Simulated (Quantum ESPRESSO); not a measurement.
# LiH (Fm-3m): what a setting does to the phonons, part 2 of 8

Which settings are enough for the phonons of LiH (Fm-3m)?

Quantum ESPRESSO 7.5; DFT LDA, scalar-relativistic, plane waves, PseudoDojo norm-conserving pseudopotentials.

So far. Step 2 (A probe with smearing): A gap of 2.7 eV opens on this mesh, so the crystal is taken as an insulator; the start stands at -4.1 GPa. Step 4 (Ground state): The cell stands at -0.043 GPa, close enough for phonons. The relaxed cell has a = 3.909 Å (conventional setting).

The database entry behind the starting cell differs from later determinations by our own check (the deuteride, about 0.2 % short), so it need not match the best structure at ambient conditions.

## Step 5: Linear response at Γ

At q = 0 one unit cell holds all displacements; symmetry groups them into irreducible representations that are solved one by one. The response to a field gives ε∞ and the Born charges, which polar modes need.

ph.in reads:

```
phonons
&inputph
   prefix = 'x'
   outdir = './tmp'
   fildyn = 'g.dyn'
   tr2_ph = 1.0d-18
   epsil = .true.
/
0.000000000000 0.000000000000 0.000000000000
```

Launch:

```console
> OMP_NUM_THREADS=1 mpirun -n 4 ph.x -nk 4 -in ph.in > ph.out
```

The program printed:

```text
[banners, grids, parts of the stress and lines that vanish by symmetry left out]
[banner, memory and clock lines left out]
Program PHONON v.7.5

     ./tmp/x.save/

     IMPORTANT: XC functional enforced from input :
     Exchange-correlation= PW
                           (   1   4   0   0   0   0   0)
     Any further DFT definition will be discarded
     Please, verify this is what you really want

     G-vector sticks info

     Reading collected, re-writing distributed wavefunctions in ./tmp/

     Number and degeneracy of irreps per q-point
       N         xq(1)         xq(2)         xq(3)   N irreps
       1   0.000000000   0.000000000   0.000000000       2
        3   3

     Calculation of q =    0.0000000   0.0000000   0.0000000

     phonons

     bravais-lattice index     =            0
     lattice parameter (alat)  =       5.2238  a.u.
     unit-cell volume          =     100.7934 (a.u.)^3
     number of atoms/cell      =            2
     number of atomic types    =            2
     kinetic-energy cut-off    =      74.0000  Ry
     charge density cut-off    =     296.0000  Ry
     convergence threshold     =      1.0E-18
     beta                      =       0.7000
     number of iterations used =            4
     Exchange-correlation= PW
                           (   1   4   0   0   0   0   0)

     celldm(1)=    5.22375  celldm(2)=    0.00000  celldm(3)=    0.00000
     celldm(4)=    0.00000  celldm(5)=    0.00000  celldm(6)=    0.00000

     crystal axes: (cart. coord. in units of alat)
               a(1) = ( -0.7071  0.0000  0.7071 )
               a(2) = (  0.0000  0.7071  0.7071 )
               a(3) = ( -0.7071  0.7071  0.0000 )

     reciprocal axes: (cart. coord. in units 2 pi/alat)
               b(1) = ( -0.7071 -0.7071  0.7071 )
               b(2) = (  0.7071  0.7071  0.7071 )
               b(3) = ( -0.7071  0.7071 -0.7071 )

     Atoms inside the unit cell:

     Cartesian axes

     site n.  atom      mass           positions (alat units)
        1  Li      6.9400   tau(    1) = (    0.00000    0.00000    0.00000  )
        2  H       1.0080   tau(    2) = (   -0.70711    0.70711    0.70711  )

     Computing dynamical matrix for
                    q = (   0.0000000   0.0000000   0.0000000 )

     49 Sym.Ops. (with q -> -q+G )

     G cutoff =  204.5958  (   8657 G-vectors)     FFT grid: ( 30, 30, 30)
     number of k points=    72
                       cart. coord. in units 2pi/alat
        k(    1) = (   0.0000000   0.0000000   0.0000000), wk =   0.0011574
        k(    2) = (  -0.0589256   0.0589256  -0.0589256), wk =   0.0092593
        k(    3) = (  -0.1178511   0.1178511  -0.1178511), wk =   0.0092593
        [... further k-points left out ...]

     PseudoPot. # 1 for Li read from file:
     ./pseudo/Li.upf
     Pseudo is Norm-conserving, Zval =  3.0
     Using radial grid of 1944 points,  4 beta functions with:
                l(1) =   0
                l(2) =   0
                l(3) =   1
                l(4) =   1

     PseudoPot. # 2 for H  read from file:
     ./pseudo/H.upf
     Pseudo is Norm-conserving, Zval =  1.0
     Using radial grid of 1180 points,  3 beta functions with:
                l(1) =   0
                l(2) =   0
                l(3) =   1

     Mode symmetry, O_h (m-3m)  point group:

     Electric field:
     Dielectric constant
     Born effective charges as d Force / d E

     Atomic displacements:
     There are    2 irreducible representations

     Representation     1      3 modes -  To be done

     Representation     2      3 modes -  To be done

     Alpha used in Ewald sum =   2.8000

     Electric Fields Calculation

      iter #   1   av.it.:   4.6
      thresh= 1.000E-02 alpha_mix =  0.700 |ddv_scf|^2 =  2.601E-08

      iter #   2   av.it.:   7.5
      thresh= 1.613E-05 alpha_mix =  0.700 |ddv_scf|^2 =  1.239E-09

      iter #   3   av.it.:   7.6
      thresh= 3.520E-06 alpha_mix =  0.700 |ddv_scf|^2 =  9.124E-12

      iter #   4   av.it.:   7.5
      thresh= 3.021E-07 alpha_mix =  0.700 |ddv_scf|^2 =  1.835E-14

      iter #   5   av.it.:   8.0
      thresh= 1.354E-08 alpha_mix =  0.700 |ddv_scf|^2 =  2.596E-17

      iter #   6   av.it.:   8.0
      thresh= 5.095E-10 alpha_mix =  0.700 |ddv_scf|^2 =  3.760E-19

     End of electric fields calculation

          Dielectric constant in cartesian axis

          (       5.009671489       0.000000000      -0.000000000 )
          (      -0.000000000       5.009671489      -0.000000000 )
          (      -0.000000000       0.000000000       5.009671489 )

          Effective charges (d Force / dE) in cartesian axis without acoustic sum rule applied (asr)

           atom    1  Li    Mean Z*:        1.02671
      Ex  (        1.02671       -0.00000       -0.00000 )
      Ey  (       -0.00000        1.02671        0.00000 )
      Ez  (       -0.00000        0.00000        1.02671 )
           atom    2  H     Mean Z*:       -1.02746
      Ex  (       -1.02746        0.00000        0.00000 )
      Ey  (        0.00000       -1.02746       -0.00000 )
      Ez  (        0.00000       -0.00000       -1.02746 )

          Effective charges Sum: Mean:       -0.00075
             -0.00075       -0.00000        0.00000
             -0.00000       -0.00075        0.00000
              0.00000        0.00000       -0.00075

          Effective charges (d Force / dE) in cartesian axis with asr applied:
           atom    1  Li    Mean Z*:        1.02709
      E*x (        1.02709       -0.00000       -0.00000 )
      E*y (       -0.00000        1.02709        0.00000 )
      E*z (       -0.00000        0.00000        1.02709 )
           atom    2  H     Mean Z*:       -1.02709
      E*x (       -1.02709        0.00000        0.00000 )
      E*y (        0.00000       -1.02709       -0.00000 )
      E*z (        0.00000       -0.00000       -1.02709 )

     Representation #   1 modes #   1   2   3

     Self-consistent Calculation

      iter #   1   av.it.:   4.1
      thresh= 1.000E-02 alpha_mix =  0.700 |ddv_scf|^2 =  7.709E-09

      iter #   2   av.it.:   7.9
      thresh= 8.780E-06 alpha_mix =  0.700 |ddv_scf|^2 =  3.175E-10

      iter #   3   av.it.:   7.9
      thresh= 1.782E-06 alpha_mix =  0.700 |ddv_scf|^2 =  6.370E-13

      iter #   4   av.it.:   8.1
      thresh= 7.981E-08 alpha_mix =  0.700 |ddv_scf|^2 =  3.341E-15

      iter #   5   av.it.:   8.0
      thresh= 5.780E-09 alpha_mix =  0.700 |ddv_scf|^2 =  2.533E-17

      iter #   6   av.it.:   7.9
      thresh= 5.033E-10 alpha_mix =  0.700 |ddv_scf|^2 =  2.181E-19

     End of self-consistent calculation

     Convergence has been achieved

     Representation #   2 modes #   4   5   6

     Self-consistent Calculation

      iter #   1   av.it.:   5.5
      thresh= 1.000E-02 alpha_mix =  0.700 |ddv_scf|^2 =  3.177E-07

      iter #   2   av.it.:   8.3
      thresh= 5.637E-05 alpha_mix =  0.700 |ddv_scf|^2 =  1.215E-08

      iter #   3   av.it.:   8.3
      thresh= 1.102E-05 alpha_mix =  0.700 |ddv_scf|^2 =  1.707E-11

      iter #   4   av.it.:   8.0
      thresh= 4.132E-07 alpha_mix =  0.700 |ddv_scf|^2 =  8.240E-14

      iter #   5   av.it.:   8.1
      thresh= 2.870E-08 alpha_mix =  0.700 |ddv_scf|^2 =  9.347E-16

      iter #   6   av.it.:   8.2
      thresh= 3.057E-09 alpha_mix =  0.700 |ddv_scf|^2 =  2.399E-18

      iter #   7   av.it.:   7.6
      thresh= 1.549E-10 alpha_mix =  0.700 |ddv_scf|^2 =  3.468E-22

     End of self-consistent calculation

     Convergence has been achieved

     Number of q in the star =    1
     List of q in the star:
          1   0.000000000   0.000000000   0.000000000

          Dielectric constant in cartesian axis

          (       5.009671489       0.000000000      -0.000000000 )
          (      -0.000000000       5.009671489      -0.000000000 )
          (      -0.000000000       0.000000000       5.009671489 )

          Effective charges (d Force / dE) in cartesian axis without acoustic sum rule applied (asr)

           atom    1  Li    Mean Z*:        1.02671
      Ex  (        1.02671       -0.00000       -0.00000 )
      Ey  (       -0.00000        1.02671        0.00000 )
      Ez  (       -0.00000        0.00000        1.02671 )
           atom    2  H     Mean Z*:       -1.02746
      Ex  (       -1.02746        0.00000        0.00000 )
      Ey  (        0.00000       -1.02746       -0.00000 )
      Ez  (        0.00000       -0.00000       -1.02746 )

          Effective charges Sum: Mean:       -0.00075
             -0.00075       -0.00000        0.00000
             -0.00000       -0.00075        0.00000
              0.00000        0.00000       -0.00075

          Effective charges (d Force / dE) in cartesian axis with asr applied:
           atom    1  Li    Mean Z*:        1.02709
      E*x (        1.02709       -0.00000       -0.00000 )
      E*y (       -0.00000        1.02709        0.00000 )
      E*z (       -0.00000        0.00000        1.02709 )
           atom    2  H     Mean Z*:       -1.02709
      E*x (       -1.02709        0.00000        0.00000 )
      E*y (        0.00000       -1.02709       -0.00000 )
      E*z (        0.00000       -0.00000       -1.02709 )

     Diagonalizing the dynamical matrix

     q = (    0.000000000   0.000000000   0.000000000 )

 **************************************************************************
     freq (    1) =       0.032737 [THz] =       1.091984 [cm-1]
     freq (    2) =       0.032737 [THz] =       1.091984 [cm-1]
     freq (    3) =       0.032737 [THz] =       1.091984 [cm-1]
     freq (    4) =      19.411655 [THz] =     647.503105 [cm-1]
     freq (    5) =      19.411655 [THz] =     647.503105 [cm-1]
     freq (    6) =      19.411655 [THz] =     647.503105 [cm-1]
 **************************************************************************

     Mode symmetry, O_h (m-3m)  point group:

     freq (   1-   3) =          1.1  [cm-1]   --> T_1u G_15  G_4- I
     freq (   4-   6) =        647.5  [cm-1]   --> T_1u G_15  G_4- I
```

It took 13 s on 4 MPI ranks of Arm Neoverse V1, shared host; 52 s of CPU time.

Read from the output:

```yaml
miss_of_the_charge_sum_rule: 7.50e-4 e
largest_acoustic_frequency_at_the_zone_centre_before_the_sum_rule: 1.09 cm⁻¹
highest_optical_zone_centre_mode_no_lo_to_term: 647.5 cm⁻¹
lowest_optical_zone_centre_mode: 647.5 cm⁻¹
mean_high_frequency_dielectric_constant: 5.010
largest_born_charge_in_size_third_of_the_trace: 1.028 e
```

Born charge (rows field, columns displacement), before the sum rule (e), principal values of the symmetric part by kind of site:

| atom | atoms with these values | low | middle | high | mean |
| --- | --- | --- | --- | --- | --- |
| Li1 | 1 | 1.03 | 1.03 | 1.03 | 1.03 |
| H2 | 1 | -1.03 | -1.03 | -1.03 | -1.03 |

In full for H2:

```
-1.03  0.00  0.00
 0.00 -1.03  0.00
 0.00  0.00 -1.03
```

High-frequency dielectric tensor:

```
5.01 0.00 0.00
0.00 5.01 0.00
0.00 0.00 5.01
```

The acoustic modes at Γ come out as far as 1.1 cm⁻¹ from zero, where they should vanish, a small numerical error; the Born charges miss their sum rule by 7.5e-4 e, which is good.

## Step 6: Modes with the sum rule

A rigid shift of the crystal must cost nothing, but grids and finite bases break this; the acoustic sum rule is imposed before the matrix is diagonalised again. With Born charges the intensities follow, and the static dielectric tensor.

dynmat.in reads:

```
&input
   fildyn = 'g.dyn'
   asr = 'simple'
   fileig = 'dynmat.eig'
   lperm = .true.
/
```

Launch:

```console
> dynmat.x -in dynmat.in > dynmat.out
```

The program printed:

```text
[banner, memory and clock lines left out]
Program DYNMAT v.7.5

     Reading Dynamical Matrix from file g.dyn
     ...Force constants read
     ...epsilon and Z* read
     A direction for q was not specified:TO-LO splitting will be absent

     Polarizability (A^3 units)
     multiply by 0.427980 for Clausius-Mossotti correction
         4.765786   -0.000000   -0.000000
         0.000000    4.765786    0.000000
        -0.000000   -0.000000    4.765786

     IR activities are in (D/A)^2/amu units

# mode   [cm-1]    [THz]      IR
    1     -0.00   -0.0000    0.0000
    2      0.00    0.0000    0.0000
    3      0.00    0.0000    0.0000
    4    647.51   19.4118   27.6516
    5    647.51   19.4118   27.6516
    6    647.51   19.4118   27.6516

Electronic dielectric permittivity tensor (relative, adimensional)
         5.009671   -0.000000   -0.000000
         0.000000    5.009671    0.000000
        -0.000000   -0.000000    5.009671

 ... with zone-center polar mode contributions
        14.427408   -0.000000   -0.000000
        -0.000000   14.427408    0.000000
        -0.000000    0.000000   14.427408
```

The job ended after 0.47 s (1 thread).

Read from the output:

```yaml
mean_static_dielectric_constant: 14.43
```

Unit eigenvectors of the mass-weighted matrix after the sum rule; no LO-TO term. The modes at Γ (shares of kinetic energy by element, %):

| mode | frequency (cm⁻¹) | symmetry | Li % | H % |
| --- | --- | --- | --- | --- |
| 1 | 0.0 | acoustic | 87 | 13 |
| 2 | 0.0 | acoustic | 87 | 13 |
| 3 | 0.0 | acoustic | 87 | 13 |
| 4 | 647.5 | T1u | 13 | 87 |
| 5 | 647.5 | T1u | 13 | 87 |
| 6 | 647.5 | T1u | 13 | 87 |

Displacements in mode 5 (647.5 cm⁻¹), the largest set to 1:
```
Li1  0.00 -0.15  0.00
H2   0.00  1.00  0.00
```

Degenerate modes summed, no LO-TO term. Infrared lines, with heights relative to the strongest:

| position (cm⁻¹) | lines merged | label | IR intensity, relative |
| --- | --- | --- | --- |
| 648 | 3 | T1u | 100 |

Static dielectric tensor (ions relaxed, fixed cell):

```
14.43  0.00  0.00
 0.00 14.43  0.00
 0.00  0.00 14.43
```

The rule moves no optical mode by more than 0.1 cm⁻¹.

## Step 7: Modes along a direction of q (1 0 0)

A longitudinal polar mode sets up a macroscopic field that stiffens it; the term hangs on the direction from which q goes to zero.

dynmat.in reads:

```
&input
   fildyn = 'g.dyn'
   asr = 'simple'
   fileig = 'dynmat.eig'
   q(1) = 1.0
   q(2) = 0.0
   q(3) = 0.0
/
```

Launch:

```console
> dynmat.x -in dynmat.in > dynmat.out
```

The program printed:

```text
[banner, memory and clock lines left out]
Program DYNMAT v.7.5

     Reading Dynamical Matrix from file g.dyn
     ...Force constants read
     ...epsilon and Z* read

     Polarizability (A^3 units)
     multiply by 0.427980 for Clausius-Mossotti correction
         4.765786   -0.000000   -0.000000
         0.000000    4.765786    0.000000
        -0.000000   -0.000000    4.765786

     IR activities are in (D/A)^2/amu units

# mode   [cm-1]    [THz]      IR
    1     -0.00   -0.0000    0.0000
    2      0.00    0.0000    0.0000
    3      0.00    0.0000    0.0000
    4    647.51   19.4118   27.6516
    5    647.51   19.4118   27.6516
    6   1098.84   32.9425   27.6516
```

Elapsed: 0.47 s, on 1 thread.

Read from the output:

```
highest mode moved by the LO-TO term : 1099 cm⁻¹
```

Zone-centre frequencies as printed; negative means imaginary. Modes:

| mode | frequency (cm⁻¹) |
| --- | --- |
| 1 | 0 |
| 2 | 0 |
| 3 | 0 |
| 4 | 647.5 |
| 5 | 647.5 |
| 6 | 1099 |

The field moves one mode, from 648 to 1099 cm⁻¹; the others stay.

## Step 8: Self-consistent run for the response, cutoff 26 Ry

Energy, stress and frequencies converge at unlike rates, so the cutoff is scanned on the frequencies themselves.

scf.in reads:

```
&control
   calculation = 'scf'
   prefix = 'x'
   outdir = './tmp'
   pseudo_dir = './pseudo'
   tprnfor = .true.
   tstress = .true.
/
&system
   ibrav = 0
   nat = 2
   ntyp = 2
   ecutwfc = 26.0
   occupations = 'fixed'
   nbnd = 4
/
&electrons
   conv_thr = 1.0d-12
   mixing_beta = 0.7
   electron_maxstep = 100
/
ATOMIC_SPECIES
 Li      6.9400  Li.upf
 H       1.0080  H.upf
CELL_PARAMETERS angstrom
    -1.954647871    0.000000000    1.954647871
     0.000000000    1.954647871    1.954647871
    -1.954647871    1.954647871    0.000000000
ATOMIC_POSITIONS crystal
 Li     0.000000000   0.000000000   0.000000000
 H      0.500000000   0.500000000   0.500000000
K_POINTS automatic
 12 12 12 0 0 0
```

Launch:

```console
> OMP_NUM_THREADS=1 mpirun -n 4 pw.x -nk 4 -in scf.in > scf.out
```

The program printed:

```text
[banners, grids, parts of the stress and lines that vanish by symmetry left out]
[banner, memory and clock lines left out]
Program PWSCF v.7.5

[...]
kinetic-energy cutoff     =      26.0000  Ry
     charge density cutoff     =     104.0000  Ry
     scf convergence threshold =      1.0E-12
[...]
Exchange-correlation= SLA  PW   NOGX NOGC
                           (   1   4   0   0   0   0   0)
[...]
48 Sym. Ops., with inversion, found
[...]
number of k points=    72
[...]
c_bands:  1 eigenvalues not converged
[...]
End of self-consistent calculation
[...]
highest occupied, lowest unoccupied level (ev):     1.2214    3.5839
!    total energy              =     -14.97831274 Ry
[...]
convergence has been achieved in   7 iterations
[...]
atom    1 type  1   force =     0.00000000    0.00000000   -0.00000000
     atom    2 type  2   force =    -0.00000000   -0.00000000    0.00000000
     Total force =     0.000000     Total SCF correction =     0.000000
[...]
total   stress  (Ry/bohr**3)                   (kbar)     P=    -1519.64
[...]
XML data file, charge density, pseudopotentials, collected wavefunctions
```

It took 0.96 s on 4 MPI ranks; 3.5 s of CPU time.

## Step 9: Zone-centre response, cutoff 26 Ry

It starts from a fresh copy of the ground state of step 8.

Edit ph.in of step 5 so:

```diff
@@ -4,3 +4,3 @@
    outdir = './tmp'
-   fildyn = 'g.dyn'
+   fildyn = 's.dyn'
    tr2_ph = 1.0d-18
```

Launch:

```console
> OMP_NUM_THREADS=1 mpirun -n 4 ph.x -nk 4 -in ph.in > ph.out
```

The program printed:

```text
[banners, grids, parts of the stress and lines that vanish by symmetry left out]
[banner, memory and clock lines left out]
Program PHONON v.7.5

[...]
Exchange-correlation= PW
                           (   1   4   0   0   0   0   0)
[...]
kinetic-energy cut-off    =      26.0000  Ry
     charge density cut-off    =     104.0000  Ry
     convergence threshold     =      1.0E-18
[...]
Exchange-correlation= PW
                           (   1   4   0   0   0   0   0)
[...]
q = (   0.0000000   0.0000000   0.0000000 )
     49 Sym.Ops. (with q -> -q+G )
     G cutoff =   71.8850  (   1807 G-vectors)     FFT grid: ( 18, 18, 18)
     number of k points=    72
[...]
Mode symmetry, O_h (m-3m)  point group:
[...]
Dielectric constant
[...]
End of electric fields calculation
          Dielectric constant in cartesian axis
          (       5.181479009      -0.000000000      -0.000000000 )
[...]
Ey  (        0.00000        1.12374       -0.00000 )
      Ez  (        0.00000       -0.00000        1.12374 )
           atom    2  H     Mean Z*:       -1.03253
      Ex  (       -1.03253       -0.00000        0.00000 )
      Ey  (        0.00000       -1.03253       -0.00000 )
      Ez  (        0.00000       -0.00000       -1.03253 )
          Effective charges Sum: Mean:        0.09121
[...]
Effective charges (d Force / dE) in cartesian axis with asr applied:
           atom    1  Li    Mean Z*:        1.07813
[...]
atom    2  H     Mean Z*:       -1.07813
[...]
q = (    0.000000000   0.000000000   0.000000000 )
[...]
freq (    1) =      -0.028321 [THz] =      -0.944688 [cm-1]
     freq (    2) =      -0.028321 [THz] =      -0.944688 [cm-1]
     freq (    3) =      -0.028321 [THz] =      -0.944688 [cm-1]
     freq (    4) =      22.585520 [THz] =     753.371860 [cm-1]
     freq (    5) =      22.585520 [THz] =     753.371860 [cm-1]
     freq (    6) =      22.585520 [THz] =     753.371860 [cm-1]
[...]
Mode symmetry, O_h (m-3m)  point group:
     freq (   1-   3) =         -0.9  [cm-1]   --> T_1u G_15  G_4- I
     freq (   4-   6) =        753.4  [cm-1]   --> T_1u G_15  G_4- I
```

The job ended after 4.1 s (4 MPI ranks).

## Step 10: Ground state, cutoff 37 Ry

Edit scf.in of step 8 so:

```diff
@@ -12,3 +12,3 @@
    ntyp = 2
-   ecutwfc = 26.0
+   ecutwfc = 37.0
    occupations = 'fixed'
```

Launch:

```console
> OMP_NUM_THREADS=1 mpirun -n 4 pw.x -nk 4 -in scf.in > scf.out
```

The program printed:

```text
[banners, grids, parts of the stress and lines that vanish by symmetry left out]
[banner, memory and clock lines left out]
Program PWSCF v.7.5

[...]
kinetic-energy cutoff     =      37.0000  Ry
     charge density cutoff     =     148.0000  Ry
     scf convergence threshold =      1.0E-12
[...]
Exchange-correlation= SLA  PW   NOGX NOGC
                           (   1   4   0   0   0   0   0)
[...]
48 Sym. Ops., with inversion, found
[...]
number of k points=    72
[...]
End of self-consistent calculation
[...]
highest occupied, lowest unoccupied level (ev):     1.0861    3.5859
!    total energy              =     -15.34834071 Ry
[...]
convergence has been achieved in   8 iterations
[...]
atom    1 type  1   force =     0.00000000    0.00000000   -0.00000000
     atom    2 type  2   force =     0.00000000    0.00000000    0.00000000
     Total force =     0.000000     Total SCF correction =     0.000000
[...]
total   stress  (Ry/bohr**3)                   (kbar)     P=     -556.03
[...]
XML data file, charge density, pseudopotentials, collected wavefunctions
```

Wall time 1.2 s (4 MPI ranks).

[end of part 2 of 8]

[Host names and launcher messages were left out of these logs when they were recorded.]

[Logs are printed without paths, hosts, clocks, repeated set-up lines and the standing remarks that a program may print on its own settings, such as how far it seeks lower states.]

[Hosts, paths, dates, database ids (printed as entryN), source tags and the programs' standing remarks are cut or masked in the printed files.]
